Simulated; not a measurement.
## NaScSe2: what the settings do to the optical spectrum

Settings are changed, step by step, from a base run on NaScSe2.

Main program and level: unnamed code; DFT, PBE, plane-wave PAW, default files, scalar-relativistic, independent-particle optical response without local fields.

Report form: the programs' logs are mostly left out.

## (1) The structure

Symmetry: R-3m, No. 166, trigonal system. The conventional cell has a = 3.919 Å, b = 3.919 Å, c = 20.708 Å, α = 90.00°, β = 90.00°, γ = 120.00°. Nearest to Se lie 3 Sc at 2.72 Å and 3 Na at 2.98 Å. Nearest to Sc lie 6 Se at 2.72 Å. Na has 6 Se at 2.98 Å nearest. Farther neighbours and most contacts between anions are not listed.

Coordinates:

```cif
data_structure
_symmetry_space_group_name_H-M 'R-3m:H'
_symmetry_Int_Tables_number 166
_cell_length_a 3.9191
_cell_length_b 3.9191
_cell_length_c 20.7080
_cell_angle_alpha 90.000
_cell_angle_beta 90.000
_cell_angle_gamma 120.000
_cell_volume 275.45
loop_
_atom_site_label
_atom_site_type_symbol
_atom_site_symmetry_multiplicity
_atom_site_Wyckoff_symbol
_atom_site_fract_x
_atom_site_fract_y
_atom_site_fract_z
_atom_site_occupancy
Se1 Se 6 c 0.66667 0.33333 0.09375 1
Sc1 Sc 3 b 0.33333 0.66667 0.16667 1
Na1 Na 3 a 0.00000 0.00000 0.00000 1
```

## (2) Spectrum

The spectrum is a sum over vertical transitions between filled and empty bands at the fixed density, so many empty bands are needed.

input.yaml reads:

```yaml
crystal:
  lattice:
    - [1.9595499654, 1.1313467, 6.90267]
    - [-1.9595499654, 1.1313467, 6.90267]
    - [0.0, -2.2626934, 6.90267]
  atoms:
    - { symbol: Se, position: [0.76042, 0.76042, 0.76042] }
    - { symbol: Se, position: [0.23958, 0.23958, 0.23958] }
    - { symbol: Sc, position: [0.5, 0.5, 0.5] }
    - { symbol: Na, position: [0.0, 0.0, 0.0] }
kpoints:
  mp_grid: { grid: [7, 7, 7] }
scf:
  occupations: { method: fixed }
hamiltonian:
  xc: pbe
  pseudopotentials: { kind: paw }
output:
  optics:
    e_range: [0, 22]
    de: 0.05
    sigma: 0.15
    nscf_kmesh: { grid: [10, 10, 10] }
    bands: { spectra_wanted_up_to: 22 }
```

The run is started by

```console
> dft run input.yaml --threads 4 --pin off --max-ram 8192MiB --backend cpu --events-out ev --progress --plain --runs-dir out
```

The job ended after 21 s (4 threads of AMD EPYC 9R45, shared host; peak memory 2.4 GiB; 81 s of CPU time).

Read-outs, printed or worked out from the files:

```
electronic dielectric constant ε∞, mean over x, y and z (by symmetry where fewer were run)                                                          : 8.026
absorption onset, first axis (α over 10⁴ cm⁻¹, or the direct gap if that lies higher)                                                               : 1.933 eV
main peak of Im epsilon, first axis                                                                                                                 : 2.616 eV
centre of weight of the strongest loss peak in the window                                                                                           : 16.69 eV
photocurrent from vertical transitions in a film 500 nm thick on a perfect mirror (two passes), AM1.5G, no front reflection, all carriers collected : 16.14 mA/cm²
least direct gap on the mesh                                                                                                                        : 1.933 eV
bands summed                                                                                                                                        : 77
spectra valid up to                                                                                                                                 : 31.93 eV
program's estimate of the k-sum error in Im epsilon                                                                                                 : 0.14 %
electrons in the f-sum                                                                                                                              : 23.52
```

The Im ε has structure finer than the step of the table below, so its rows give means over 0.5 eV, whole bins alone (the curve runs from 0 to 22 eV). Peaks (eV: height): E ∥ x or y 2.60: 15.5, 4.25: 10.8, 7.25: 5.66; E ∥ z 2.75: 6.25, 4.30: 11.4, 7.25: 9.04.

The Im ε by photon energy; means over each step:

| photon energy (eV) | E ∥ x or y | E ∥ z |
| --- | --- | --- |
| 1.0 | 0 | 0 |
| 1.5 | 0.00736 | 1.1e-4 |
| 2.0 | 3.18 | 0.0839 |
| 2.5 | 12.4 | 3.52 |
| 3.0 | 6.97 | 5.20 |
| 3.5 | 4.99 | 4.48 |
| 4.0 | 9.96 | 8.09 |
| 4.5 | 9.60 | 9.39 |
| 5.0 | 7.86 | 7.10 |
| 5.5 | 6.23 | 6.94 |
| 6.0 | 4.10 | 5.74 |
| 6.5 | 3.04 | 5.89 |
| 7.0 | 4.68 | 7.64 |
| 7.5 | 4.82 | 6.64 |
| 8.0 | 4.24 | 3.21 |
| 8.5 | 4.78 | 2.85 |
| 9.0 | 3.96 | 3.02 |
| 9.5 | 3.08 | 2.58 |
| 10.0 | 2.98 | 3.18 |
| 10.5 | 2.60 | 2.70 |
| 11.0 | 2.27 | 2.60 |
| 11.5 | 1.80 | 2.31 |
| 12.0 | 1.42 | 1.70 |
| 12.5 | 1.06 | 0.958 |
| 13.0 | 0.860 | 0.839 |
| 13.5 | 0.804 | 0.859 |
| 14.0 | 0.653 | 0.709 |
| 14.5 | 0.683 | 0.672 |
| 15.0 | 0.479 | 0.506 |
| 15.5 | 0.466 | 0.522 |
| 16.0 | 0.418 | 0.503 |
| 16.5 | 0.309 | 0.406 |
| 17.0 | 0.288 | 0.416 |
| 17.5 | 0.310 | 0.353 |
| 18.0 | 0.258 | 0.290 |
| 18.5 | 0.225 | 0.225 |
| 19.0 | 0.257 | 0.215 |
| 19.5 | 0.268 | 0.183 |
| 20.0 | 0.197 | 0.155 |
| 20.5 | 0.156 | 0.139 |
| 21.0 | 0.143 | 0.129 |
| 21.5 | 0.148 | 0.124 |

## (3) Sum at the mesh points, 9×9×9

Without k·p interpolation the sum runs over the mesh points alone, as most programs do it; it is cheaper and noisier.

input.yaml, as its differences from that of step 2:

```diff
@@ -22,3 +22,4 @@
     sigma: 0.15
-    nscf_kmesh: { grid: [10, 10, 10] }
+    nscf_kmesh: { grid: [9, 9, 9] }
+    kdotp_interpolation: "off"
     bands: { spectra_wanted_up_to: 22 }
```

The job ended after 6.9 s (4 threads; peak memory 0.96 GiB; 25 s of CPU time).

This step gave:

- electronic dielectric constant ε∞, mean over x, y and z (by symmetry where fewer were run): 8.098
- centre of weight of the strongest loss peak in the window: 16.52 eV
- spectra valid up to: 32.32 eV
- electrons in the f-sum: 23.47

The sum runs over mesh points 0.21 Å⁻¹ apart with no interpolation, so peaks are partly noise of the mesh and static values carry its error.

The Im ε, E ∥ x or y has structure finer than the step of the table below, so its rows give means over 0.5 eV, whole bins alone (the curve runs from 0 to 22 eV). Peaks (eV: height): base run 2.60: 15.5, 4.25: 10.8, 7.25: 5.66; sum at the mesh points, 9×9×9 2.55: 15.2, 3.15: 7.52, 4.20: 11.1, 8.35: 5.65.

The runs together, line E ∥ x or y. Im ε, E ∥ x or y against photon energy; means over each step:

| photon energy (eV) | base run | sum at the mesh points, 9×9×9 |
| --- | --- | --- |
| 1.0 | 0 | 0 |
| 1.5 | 0.00736 | 0.0314 |
| 2.0 | 3.18 | 4.22 |
| 2.5 | 12.4 | 12.3 |
| 3.0 | 6.97 | 6.49 |
| 3.5 | 4.99 | 5.40 |
| 4.0 | 9.96 | 9.62 |
| 4.5 | 9.60 | 9.64 |
| 5.0 | 7.86 | 7.97 |
| 5.5 | 6.23 | 6.06 |
| 6.0 | 4.10 | 4.06 |
| 6.5 | 3.04 | 3.31 |
| 7.0 | 4.68 | 4.54 |
| 7.5 | 4.82 | 4.71 |
| 8.0 | 4.24 | 4.18 |
| 8.5 | 4.78 | 4.99 |
| 9.0 | 3.96 | 3.98 |
| 9.5 | 3.08 | 2.94 |
| 10.0 | 2.98 | 2.92 |
| 10.5 | 2.60 | 2.71 |
| 11.0 | 2.27 | 2.35 |
| 11.5 | 1.80 | 1.78 |
| 12.0 | 1.42 | 1.35 |
| 12.5 | 1.06 | 1.02 |
| 13.0 | 0.860 | 0.922 |
| 13.5 | 0.804 | 0.818 |
| 14.0 | 0.653 | 0.655 |
| 14.5 | 0.683 | 0.644 |
| 15.0 | 0.479 | 0.485 |
| 15.5 | 0.466 | 0.512 |
| 16.0 | 0.418 | 0.415 |
| 16.5 | 0.309 | 0.253 |
| 17.0 | 0.288 | 0.295 |
| 17.5 | 0.310 | 0.306 |
| 18.0 | 0.258 | 0.305 |
| 18.5 | 0.225 | 0.226 |
| 19.0 | 0.257 | 0.236 |
| 19.5 | 0.268 | 0.234 |
| 20.0 | 0.197 | 0.231 |
| 20.5 | 0.156 | 0.160 |
| 21.0 | 0.143 | 0.144 |
| 21.5 | 0.148 | 0.132 |

ε∞ goes from 8.03 to 8.10, the least direct gap stays at 1.93 eV and the centre of weight of the strongest loss peak goes from 16.7 to 16.5 eV, in 33 % of the base run's time.

## (4) Norm-conserving files

Norm-conserving potentials need a higher cutoff and treat the core region otherwise than PAW, so they check the potentials.

This step: DFT, PBE, plane waves, norm-conserving files, scalar-relativistic, independent-particle optical response without local fields.

input.yaml, as its differences from that of step 3:

```diff
@@ -16,3 +16,3 @@
   xc: pbe
-  pseudopotentials: { kind: paw }
+  pseudopotentials: { kind: nc }
 output:
@@ -22,4 +22,3 @@
     sigma: 0.15
-    nscf_kmesh: { grid: [9, 9, 9] }
-    kdotp_interpolation: "off"
+    nscf_kmesh: { grid: [10, 10, 10] }
     bands: { spectra_wanted_up_to: 22 }
```

Wall time 59 s (4 threads); peak memory 4.1 GiB.

Read-outs, printed or worked out from the files:

| Property | Result |
| --- | --- |
| electronic dielectric constant ε∞, mean over x, y and z (by symmetry where fewer were run) | 7.994 |
| absorption onset, first axis (α over 10⁴ cm⁻¹, or the direct gap if that lies higher) | 1.936 eV |
| main peak of Im epsilon, first axis | 2.618 eV |
| centre of weight of the strongest loss peak in the window | 16.46 eV |
| photocurrent from vertical transitions in a film 500 nm thick on a perfect mirror (two passes), AM1.5G, no front reflection, all carriers collected | 16.05 mA/cm² |
| least direct gap on the mesh | 1.936 eV |
| spectra valid up to | 31.94 eV |
| program's estimate of the k-sum error in Im epsilon | 0.15 % |
| electrons in the f-sum | 25.35 |

The Im ε, E ∥ x or y has structure finer than the step of the table below, so its rows give means over 0.5 eV, whole bins alone (the curve runs from 0 to 22 eV). Peaks (eV: height): base run 2.60: 15.5, 4.25: 10.8, 7.25: 5.66; norm-conserving files 2.60: 15.4, 4.25: 10.8, 7.25: 5.63.

The runs together, line E ∥ x or y. Im ε, E ∥ x or y against photon energy; means over each step:

| photon energy (eV) | base run | norm-conserving files |
| --- | --- | --- |
| 1.0 | 0 | 0 |
| 1.5 | 0.00736 | 0.00663 |
| 2.0 | 3.18 | 3.11 |
| 2.5 | 12.4 | 12.3 |
| 3.0 | 6.97 | 6.98 |
| 3.5 | 4.99 | 4.93 |
| 4.0 | 9.96 | 9.87 |
| 4.5 | 9.60 | 9.59 |
| 5.0 | 7.86 | 7.83 |
| 5.5 | 6.23 | 6.24 |
| 6.0 | 4.10 | 4.11 |
| 6.5 | 3.04 | 3.02 |
| 7.0 | 4.68 | 4.65 |
| 7.5 | 4.82 | 4.78 |
| 8.0 | 4.24 | 4.18 |
| 8.5 | 4.78 | 4.71 |
| 9.0 | 3.96 | 3.92 |
| 9.5 | 3.08 | 3.03 |
| 10.0 | 2.98 | 2.93 |
| 10.5 | 2.60 | 2.55 |
| 11.0 | 2.27 | 2.22 |
| 11.5 | 1.80 | 1.75 |
| 12.0 | 1.42 | 1.38 |
| 12.5 | 1.06 | 1.03 |
| 13.0 | 0.860 | 0.832 |
| 13.5 | 0.804 | 0.779 |
| 14.0 | 0.653 | 0.634 |
| 14.5 | 0.683 | 0.670 |
| 15.0 | 0.479 | 0.466 |
| 15.5 | 0.466 | 0.449 |
| 16.0 | 0.418 | 0.401 |
| 16.5 | 0.309 | 0.294 |
| 17.0 | 0.288 | 0.272 |
| 17.5 | 0.310 | 0.293 |
| 18.0 | 0.258 | 0.243 |
| 18.5 | 0.225 | 0.212 |
| 19.0 | 0.257 | 0.242 |
| 19.5 | 0.268 | 0.251 |
| 20.0 | 0.197 | 0.184 |
| 20.5 | 0.156 | 0.145 |
| 21.0 | 0.143 | 0.132 |
| 21.5 | 0.148 | 0.135 |

ε∞ goes from 8.03 to 7.99, the least direct gap hardly moves (1.933 to 1.936 eV), the onset hardly moves (1.933 to 1.936 eV) and the main peak stays at 2.62 eV, at 2.8 times the base run's time.

## (5) All-electron LAPW

An all-electron basis checks the pseudopotential approximation; it sums at mesh points, without interpolation.

This step: DFT, PBE, all-electron LAPW, scalar-relativistic, independent-particle optical response without local fields.

input.yaml, as its differences from that of step 4:

```diff
@@ -16,3 +16,3 @@
   xc: pbe
-  pseudopotentials: { kind: nc }
+  pseudopotentials: { kind: all_electron, lapw: {} }
 output:
```

It took 21 s on 4 threads; peak memory 1.2 GiB.

This step gave:

- electronic dielectric constant ε∞, mean over x, y and z (by symmetry where fewer were run): 8.038
- centre of weight of the strongest loss peak in the window: 16.84 eV
- least direct gap on the mesh: 1.933 eV
- bands summed: 97
- spectra valid up to: 36.40 eV
- electrons in the f-sum: 26.06

The sum runs over mesh points 0.19 Å⁻¹ apart with no interpolation, so peaks are partly noise of the mesh and static values carry its error.

The Im ε, E ∥ x or y has structure finer than the step of the table below, so its rows give means over 0.5 eV, whole bins alone (the curve runs from 0 to 22 eV). Peaks (eV: height): base run 2.60: 15.5, 4.25: 10.8, 7.25: 5.66; all-electron LAPW 2.60: 14.9, 3.05: 8.40, 4.20: 10.9, 7.25: 5.90.

The runs together, line E ∥ x or y. Table of Im ε, E ∥ x or y by photon energy; means over each step:

| photon energy (eV) | base run | all-electron LAPW |
| --- | --- | --- |
| 1.0 | 0 | 0 |
| 1.5 | 0.00736 | 0.0254 |
| 2.0 | 3.18 | 3.87 |
| 2.5 | 12.4 | 12.0 |
| 3.0 | 6.97 | 7.28 |
| 3.5 | 4.99 | 4.80 |
| 4.0 | 9.96 | 9.78 |
| 4.5 | 9.60 | 9.70 |
| 5.0 | 7.86 | 7.77 |
| 5.5 | 6.23 | 6.25 |
| 6.0 | 4.10 | 4.06 |
| 6.5 | 3.04 | 3.16 |
| 7.0 | 4.68 | 4.71 |
| 7.5 | 4.82 | 4.57 |
| 8.0 | 4.24 | 4.50 |
| 8.5 | 4.78 | 4.69 |
| 9.0 | 3.96 | 3.88 |
| 9.5 | 3.08 | 3.11 |
| 10.0 | 2.98 | 2.98 |
| 10.5 | 2.60 | 2.70 |
| 11.0 | 2.27 | 2.22 |
| 11.5 | 1.80 | 1.75 |
| 12.0 | 1.42 | 1.43 |
| 12.5 | 1.06 | 1.08 |
| 13.0 | 0.860 | 0.882 |
| 13.5 | 0.804 | 0.757 |
| 14.0 | 0.653 | 0.647 |
| 14.5 | 0.683 | 0.714 |
| 15.0 | 0.479 | 0.489 |
| 15.5 | 0.466 | 0.441 |
| 16.0 | 0.418 | 0.389 |
| 16.5 | 0.309 | 0.346 |
| 17.0 | 0.288 | 0.311 |
| 17.5 | 0.310 | 0.290 |
| 18.0 | 0.258 | 0.239 |
| 18.5 | 0.225 | 0.215 |
| 19.0 | 0.257 | 0.286 |
| 19.5 | 0.268 | 0.275 |
| 20.0 | 0.197 | 0.183 |
| 20.5 | 0.156 | 0.148 |
| 21.0 | 0.143 | 0.149 |
| 21.5 | 0.148 | 0.151 |

ε∞ hardly moves (8.026 to 8.038), the least direct gap stays at 1.93 eV and the centre of weight of the strongest loss peak goes from 16.7 to 16.8 eV, at about the same cost. This run lacks the estimate for the higher bands; the summed bands alone gave 7.99 in the other. Part of this change is the error of a sum at mesh points without interpolation, not the method.

## (6) Runs side by side

Times are for 4 threads of AMD EPYC 9R45, shared host. The series side by side:

| no. | run | electronic dielectric constant ε∞, mean over x, y and z (by symmetry where fewer were run) | centre of weight of the strongest loss peak in the window (eV) | least direct gap on the mesh (eV) | time | memory (GiB) |
| --- | --- | --- | --- | --- | --- | --- |
| 1 | spectrum | 8.026 | 16.69 | 1.933 | 21 s | 2.4 |
| 2 | sum at the mesh points, 9×9×9 (k not converged) | 8.098 | 16.52 | 1.933 | 6.9 s | 0.96 |
| 3 | norm-conserving files | 7.994 | 16.46 | 1.936 | 59 s | 4.1 |
| 4 | all-electron LAPW (k not converged) | 8.038 | 16.84 | 1.933 | 21 s | 1.2 |

## (7) Results

* electronic dielectric constant ε∞, mean over x, y and z (by symmetry where fewer were run) (independent particles): 8.03
* absorption onset, first axis (α over 10⁴ cm⁻¹, or the direct gap if that lies higher): 1.93 eV
* main peak of Im epsilon, first axis: 2.62 eV
* centre of weight of the strongest loss peak in the window, first axis: 16.7 eV
* photocurrent from vertical transitions in a film 500 nm thick on a perfect mirror (two passes), AM1.5G, no front reflection, all carriers collected: 16.1 mA/cm²

In words: ε∞ changes by under 1 % in “sum at the mesh points, 9×9×9”, “all-electron LAPW” and “norm-conserving files”. Lines 0.15 eV wide carry a tail of absorption under the direct gap, past the threshold already at 1.83 eV. Excitons and phonon-assisted transitions are missing, and so are local fields; PBE gaps are as a rule too small, which pulls the onset down and ε∞ up. In the base run ε includes the program's bounded estimate of what the bands above those summed add.

[Logs are printed without paths, hosts, clocks, repeated set-up lines and the standing remarks that a program may print on its own settings, such as how far it seeks lower states.]

[Hosts, paths, dates, database ids (printed as entryN), source tags and the programs' standing remarks are cut or masked in the printed files.]
